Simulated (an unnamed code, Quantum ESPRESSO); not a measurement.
# AgBr (Fm-3m): zone-centre phonons, part 3 of 3

Which modes does AgBr (Fm-3m) have at the zone centre?

Quantum ESPRESSO 7.5; DFT LDA, scalar-relativistic, plane waves, JTH PAW pseudopotentials.

So far. Step 6 (Zone-centre analysis): The rule moves no optical mode by more than 0.1 cm⁻¹. Step 7 (The LO-TO splitting (1 0 0)): The field moves one mode, from 98 to 133 cm⁻¹; the others stay.

The database entry behind the starting cell differs from later determinations by our own check (about 0.6 % short of the room-temperature cell), so it need not match the best structure at ambient conditions.

### Step 8. Cross-check with the unnamed code

The same cell goes through another code, with its own cutoff. The potentials differ. Its k mesh is centred on Γ.

This step: DFT LDA, scalar-relativistic, plane waves, PseudoDojo norm-conserving pseudopotentials (unnamed code).

input.yaml reads:

```yaml
crystal:
  lattice:
    - [-2.792039758, 0.0, 2.792039758]
    - [0.0, 2.792039758, 2.792039758]
    - [-2.792039758, 2.792039758, 0.0]
  atoms:
    - { symbol: Ag, position: [0.0, 0.0, 0.0] }
    - { symbol: Br, position: [0.5, 0.5, 0.5] }
kpoints:
  mp_grid: { grid: [12, 12, 12] }
hamiltonian:
  xc: lda
  pseudopotentials: { kind: nc, accuracy: standard }
scf:
  occupations: { method: fixed }
output:
  eigenvalues: true
phonons:
  method: dfpt
  dielectric: true
  rigid_motions: translations
```

Started as:

```
$ dft run input.yaml --threads 4 --pin off --max-ram 8192MiB --backend cpu --events-out ev --progress --plain --runs-dir out
```

Output:

```text
Engine: dft, aarch64-unknown-linux-gnu
Pseudopotentials: kind: nc
Pseudopotential: Ag, nc, valence charge 19, recommended cutoff 1170.089609 eV (normal), Ag.nc.paw (PseudoDojo's, or run here from an input of PseudoDojo's; its table is named by hamiltonian.pseudopotentials.accuracy)
Pseudopotential: Br, nc, valence charge 7, recommended cutoff 598.650497 eV (normal), Br.nc.paw (PseudoDojo's, or run here from an input of PseudoDojo's; its table is named by hamiltonian.pseudopotentials.accuracy)
Functional definition: SPW92
  exchange = slater_x
  correlation = pw_c
Crystal: 2 atoms, lattice volume = 43.531 Å³
Basis set: ecut = 1170.089609 eV, 3839 PW (Γ), exchange–correlation on 90×90×90 points (8 copies of the dense FFT grid, shifted against one another)
Bands: 17, of which v1, the nominal top of the filled ones, is band 13 counted from 1 (12 counted from 0)
Symmetry: 48 space group operations
k-points: 163 of 1728 (irreducible under 8 space group operations, time reversal used)
Non-local potential: Ag, projectors of the file, l = 0: 2, l = 1: 2, l = 2: 2
Non-local potential: Br, projectors of the file, l = 0: 2, l = 1: 2, l = 2: 2
Initial density: superposition of atomic densities (chi_scale 0.1, normalization cell, long waves kept (reshape's long-wave potential 0.00 eV rms))
Initial wavefunctions: pseudopotential atomic-orbital guess
Functional: x = slater, c = lda
SCF iter   1: F=—  HF=-4647.730460 eV  |F-HF|=—  |Δ(HF+E_count)|=         —  Δρ=4.80e-2  dr2=1.17e0  ethr=3.10e-3  ⟨swp⟩=5.0  Hψ=11825  notcnv=0  defer=315
preconditioner: auto → none  [insulator: Δε(μ)=0.502 eV  Ē_g=11.335 eV  n_scr=14 (ndim 8)  ℏωp=23.9 eV  f_vac=0.001  ε∞_Penn≈5.4]
SCF iter   2: F=—  HF=-4647.431047 eV  |F-HF|=—  |Δ(HF+E_count)|=   2.99e-1  Δρ=2.66e-2  dr2=2.75e-1  ethr=3.10e-3  ⟨swp⟩=3.8  Hψ=7069  notcnv=0  defer=314
SCF iter   3: F=—  HF=-4647.349552 eV  |F-HF|=—  |Δ(HF+E_count)|=   8.15e-2  Δρ=3.53e-3  dr2=2.57e-3  ethr=1.06e-3  ⟨swp⟩=2.9  Hψ=5447  notcnv=0  defer=317
SCF iter   4: F=—  HF=-4647.349144 eV  |F-HF|=—  |Δ(HF+E_count)|=   4.08e-4  Δρ=1.24e-3  dr2=2.45e-4  ethr=9.90e-6  ⟨swp⟩=2.0  Hψ=4999  notcnv=0  defer=322
SCF iter   5: F=—  HF=-4647.349139 eV  |F-HF|=—  |Δ(HF+E_count)|=   4.40e-6  Δρ=1.27e-4  dr2=4.86e-6  ethr=9.41e-7  ⟨swp⟩=1.3  Hψ=2876  notcnv=0  defer=316
SCF iter   6: F=—  HF=-4647.349127 eV  |F-HF|=—  |Δ(HF+E_count)|=   1.24e-5  Δρ=2.76e-5  dr2=9.25e-8  ethr=1.87e-8  ⟨swp⟩=2.2  Hψ=4784  notcnv=0  defer=122
SCF iter   7: F=—  HF=-4647.349244 eV  |F-HF|=—  |Δ(HF+E_count)|=   1.17e-4  Δρ=7.03e-6  dr2=8.31e-9  ethr=3.56e-10  ⟨swp⟩=2.2  Hψ=4818  notcnv=0  defer=11
SCF iter   8: F=-4647.349244 eV  HF=-4647.349244 eV  |F-HF|=5.55e-11  |Δ(HF+E_count)|=   2.30e-9  Δρ=6.41e-7  dr2=8.86e-11  ethr=1.00e-12  ⟨swp⟩=9.0  Hψ=22343  notcnv=0
SCF 1 converged in 8 iterations: F = -4647.349244 eV  dr2 = 8.86e-11
NSCF: frozen V_eff on 163 k-points
NSCF: frozen V_eff on 58 k-points
DFPT response loops at Γ: preconditioner auto → none (the input reference at scf.mixing.eps_inf says where Resta's filter doesn't serve); β = 0.50; Broyden in place of MSR1
── the response to a field inside a basis, on 12×12×12 k-points: an SCF that follows is theirs, and a resumed run solves both again ──
Bands: 14, of which v1, the nominal top of the filled ones, is band 13 counted from 1 (12 counted from 0)
k-points: 182 of 1728 (irreducible under 12 space group operations)
Initial density: handed on by an earlier stage of this run
Initial wavefunctions: pseudopotential atomic-orbital guess (no wavefunctions were taken with the density)
Eigensolver: Dense (182 Hₖ)
SCF iter   1: F=—  HF=-4647.345563 eV  |F-HF|=—  |Δ(HF+E_count)|=         —  Δρ=7.79e-5  dr2=3.59e-7  ethr=1.00e-1
preconditioner: auto → none  [insulator: Δε(μ)=0.547 eV  Ē_g=7.854 eV  n_scr=14 (ndim 8)  ℏωp=23.9 eV  f_vac=0.009  ε∞_Penn≈10.2]
SCF iter   2: F=-4647.345564 eV  HF=-4647.345563 eV  |F-HF|=1.42e-7  |Δ(HF+E_count)|=   4.47e-7  Δρ=3.95e-5  dr2=8.75e-8  ethr=1.38e-9
SCF 1 converged in 2 iterations: F = -4647.345564 eV  dr2 = 8.75e-8
DFPT response loops at Γ: mixed as the last ones told, above
SCF converged after 8 iterations
Free energy (F): -4647.349244 eV
Harris-Foulkes:  -4647.349244 eV  (|F-HF|=5.55e-11)
Internal energy: -4647.349244 eV  (E = F + TS)
E sigma→0 (E₀):  -4647.349244 eV
Fermi energy:    9.384067 eV
--- Per-component energies (eV) ---
  E_band       = -341.011334
  E_kinetic    = 1567.111907
  E_local      = -4014.702704  (includes V_loc(G=0)·N_el)
  E_nonlocal   = -2.678821
  E_hartree    = 1368.647399
  E_xc         = -768.276771
  E_vxc        = -628.036989  (∫ρ·V_xc dr)
  E_ewald      = -2797.450255
  E_smearing   = -0.000000  (= −TS)
  E_closure    = -0.000000  (closes the sum)
  Σ components = -4647.349244   (vs F -4647.349244, Δ=0.00e0)
--- Band table (eV; the first three rows and the last of 163) ---
  k-point 0: bands = [... 9 lower, 6.1385, 7.1427, 7.1427, 7.1427, 9.7643, 19.2287, 19.2287, 19.2287]
  k-point 1: bands = [... 9 lower, 6.1606, 6.8751, 7.4236, 7.4236, 10.2532, 18.3339, 19.1070, 19.1070]
  k-point 2: bands = [... 9 lower, 6.2285, 6.6838, 7.9422, 7.9422, 11.2169, 17.2118, 18.4135, 18.4135]
  k-point 162: bands = [... 9 lower, 6.3383, 6.6535, 6.6535, 6.8125, 10.5430, 16.1856, 18.5774, 20.6035]
--- Phonons (Γ-DFPT): 2 representative perturbations + reference, on 163 of 1728 k-points (Σ response iterations 6) ---
  k mesh reduced under 8 symmetry operations, with k and −k counted as one. Each operation leaves every solved perturbation unchanged. A smaller set is not considered because the run solves the response to a homogeneous field
  ASR residual: 3.208e-4 → 0.000e0 eV/Å²; symmetrization residual: 4.008e-6 eV/Å²
  ASR residual per site (eV/Å²): 3.21e-4 2.09e-4
  Γ frequencies (cm⁻¹): 0.00 0.00 0.00 96.73 96.73 96.73
  ε∞ (high-frequency dielectric tensor):
        6.920970    -0.000000    -0.000000
       -0.000000     6.920970     0.000000
       -0.000000     0.000000     6.920970
  ε⁰ (static dielectric tensor: ions relaxed, cell fixed):
       12.910055    -0.000000     0.000000
       -0.000000    12.910055    -0.000000
        0.000000    -0.000000    12.910055
  ε⁰ − ε∞ (ionic part):
        5.989084    -0.000000     0.000000
       -0.000000     5.989084    -0.000000
        0.000000    -0.000000     5.989084
  softest optical mode at Γ: 96.73 cm⁻¹; the repairs (sum rule, projections) moved no ω² at Γ by more than (0.94 cm⁻¹)²
  Born effective charges Z* (e; rows j = field, columns β = displacement):
    site 0:
         1.50851   -0.00000    0.00000
         0.00000    1.50851    0.00000
         0.00000   -0.00000    1.50851
    site 1:
        -1.50851    0.00000   -0.00000
        -0.00000   -1.50851   -0.00000
        -0.00000    0.00000   -1.50851
  Z* charge neutrality: 5.667e-4 e pre-enforcement
  solved inside a basis spanned on kpoints, on 12×12×12 k-points, its susceptibility summed on 16×16×16: ε∞ is read to err by 1.8e-2, Z* by 2.0e-2 e (field_mesh: kpoints solves on kpoints); Z* is corrected for what the basis lacks
  optical modes at Γ without the LO–TO term, one row a degenerate level:
      ω (cm⁻¹)  modes    IR ((D/Å)²/amu)
         96.73      3             3.4312
  optical modes at Γ + LO–TO along q̂ = [1.0000, 0.0000, 0.0000]:
      ω (cm⁻¹)  modes    IR ((D/Å)²/amu)
         96.73      2             2.2875
        132.11      1             1.1437
  optical modes at Γ + LO–TO along q̂ = [0.0000, 1.0000, 0.0000]:
      ω (cm⁻¹)  modes    IR ((D/Å)²/amu)
         96.73      2             2.2875
        132.11      1             1.1437
  optical modes at Γ + LO–TO along q̂ = [0.0000, 0.0000, 1.0000]:
      ω (cm⁻¹)  modes    IR ((D/Å)²/amu)
         96.73      2             2.2875
        132.11      1             1.1437
```

Elapsed: 68 s, on 4 threads of Arm Neoverse V2, shared host; peak memory 1.9 GiB.

Numbers from this step:

```yaml
gap_on_the_k_mesh: 0.3803 eV
sum_rule_residual_before_enforcement: 3.21e-4 eV/Å²
miss_of_the_charge_sum_rule: 5.67e-4 e
estimated_error_of_the_dielectric_tensor: 0.01791
estimated_error_of_the_born_charges: 0.02034 e
highest_optical_zone_centre_mode_no_lo_to_term: 96.73 cm⁻¹
lowest_optical_zone_centre_mode: 96.73 cm⁻¹
mean_high_frequency_dielectric_constant: 6.921
largest_born_charge_in_size_third_of_the_trace: 1.508 e
mean_static_dielectric_constant: 12.91
highest_mode_moved_by_the_lo_to_term: 132.1 cm⁻¹
```

Transverse modes. Lines of the infrared spectrum (strongest = 100):

| position (cm⁻¹) | label | IR intensity ((D/Å)²/amu), degenerate modes summed, relative |
| --- | --- | --- |
| 97 | T1u | 100 |

### Step 9. The two compared: QE JTH and the unnamed code, PseudoDojo

Numbers from this step:

```
root-mean-square difference : 0.86 cm⁻¹
largest difference          : 0.86 cm⁻¹
```

Frequencies side by side, by row:

| q (reciprocal lattice) | mode | QE JTH (cm⁻¹) | unnamed code, PseudoDojo (cm⁻¹) |
| --- | --- | --- | --- |
| 0 0 0 | 1 | 0 | 0 |
| 0 0 0 | 2 | 0 | 0 |
| 0 0 0 | 3 | 0 | 0 |
| 0 0 0 | 4 | 97.59 | 96.73 |
| 0 0 0 | 5 | 97.59 | 96.73 |
| 0 0 0 | 6 | 97.59 | 96.73 |

The two runs side by side. Further quantities:

| quantity | QE JTH | unnamed code, PseudoDojo |
| --- | --- | --- |
| mean ε∞ | 6.877 | 6.921 |
| largest Born charge in size (e; the first before, the second after the charge sum rule) | 1.507 | 1.508 |

At the zone centre the largest difference (acoustic modes at Γ apart) is 0.9 % of the highest mode.

### Step 10. Results

| Item | Value |
| --- | --- |
| space group after relaxation | Fm-3m |
| volume per atom | 21.8 Å³ |
| gap on the k-mesh | 0.375 eV |
| highest optical zone-centre mode (no LO-TO term) | 97.6 cm⁻¹ |
| highest mode moved by the LO-TO term (probably not converged in the k mesh) | 132.9 cm⁻¹ |
| mean high-frequency dielectric constant (probably not converged in the k mesh) | 6.88 |
| largest Born charge in size (third of the trace) (probably not converged in the k mesh) | 1.51 e |
| mean static dielectric constant (probably not converged in the k mesh) | 12.7 |
| imaginary optical modes at the zone centre (no q mesh in this session) | none |
| largest difference from the unnamed code, PseudoDojo | 0.86 cm⁻¹ |

At the LDA level the optical modes of AgBr (Fm-3m) at the zone centre (no LO-TO term) lie at 98 cm⁻¹. Along the directions run, the highest mode that the macroscopic field moves lies at 133 cm⁻¹. Lattice motion raises the mean dielectric constant from 6.877 to 12.75. ε∞, the Born charges and what follows from them are probably not converged in the k mesh. The Lyddane-Sachs-Teller relation holds: (ωLO/ωTO)² is 1.85 and ε₀/ε∞ is 1.85. QE JTH and the unnamed code, PseudoDojo agree to 0.86 cm⁻¹ (0.9 % of the highest mode compared) on all solved modes but the acoustic ones at Γ, without the LO-TO term. Left out of this account: PBE with JTH PAW, since it is gradient-corrected and no frozen-mode check or second program bears its response out; PBE with PseudoDojo NC, since it is gradient-corrected and no frozen-mode check or second program bears its response out; RPBE with PseudoDojo NC, since it is gradient-corrected and no frozen-mode check or second program bears its response out; revPBE with PseudoDojo stringent NC, since it is gradient-corrected and no frozen-mode check or second program bears its response out. What is said of the levels holds for those shown. These are harmonic frequencies at zero temperature: anharmonic shifts and linewidths and thermal expansion are left out.

[Host names and launcher messages were left out of these logs when they were recorded.]

[Logs are printed without paths, hosts, clocks, repeated set-up lines and the standing remarks that a program may print on its own settings, such as how far it seeks lower states.]

[Hosts, paths, dates, database ids (printed as entryN), source tags and the programs' standing remarks are cut or masked in the printed files.]
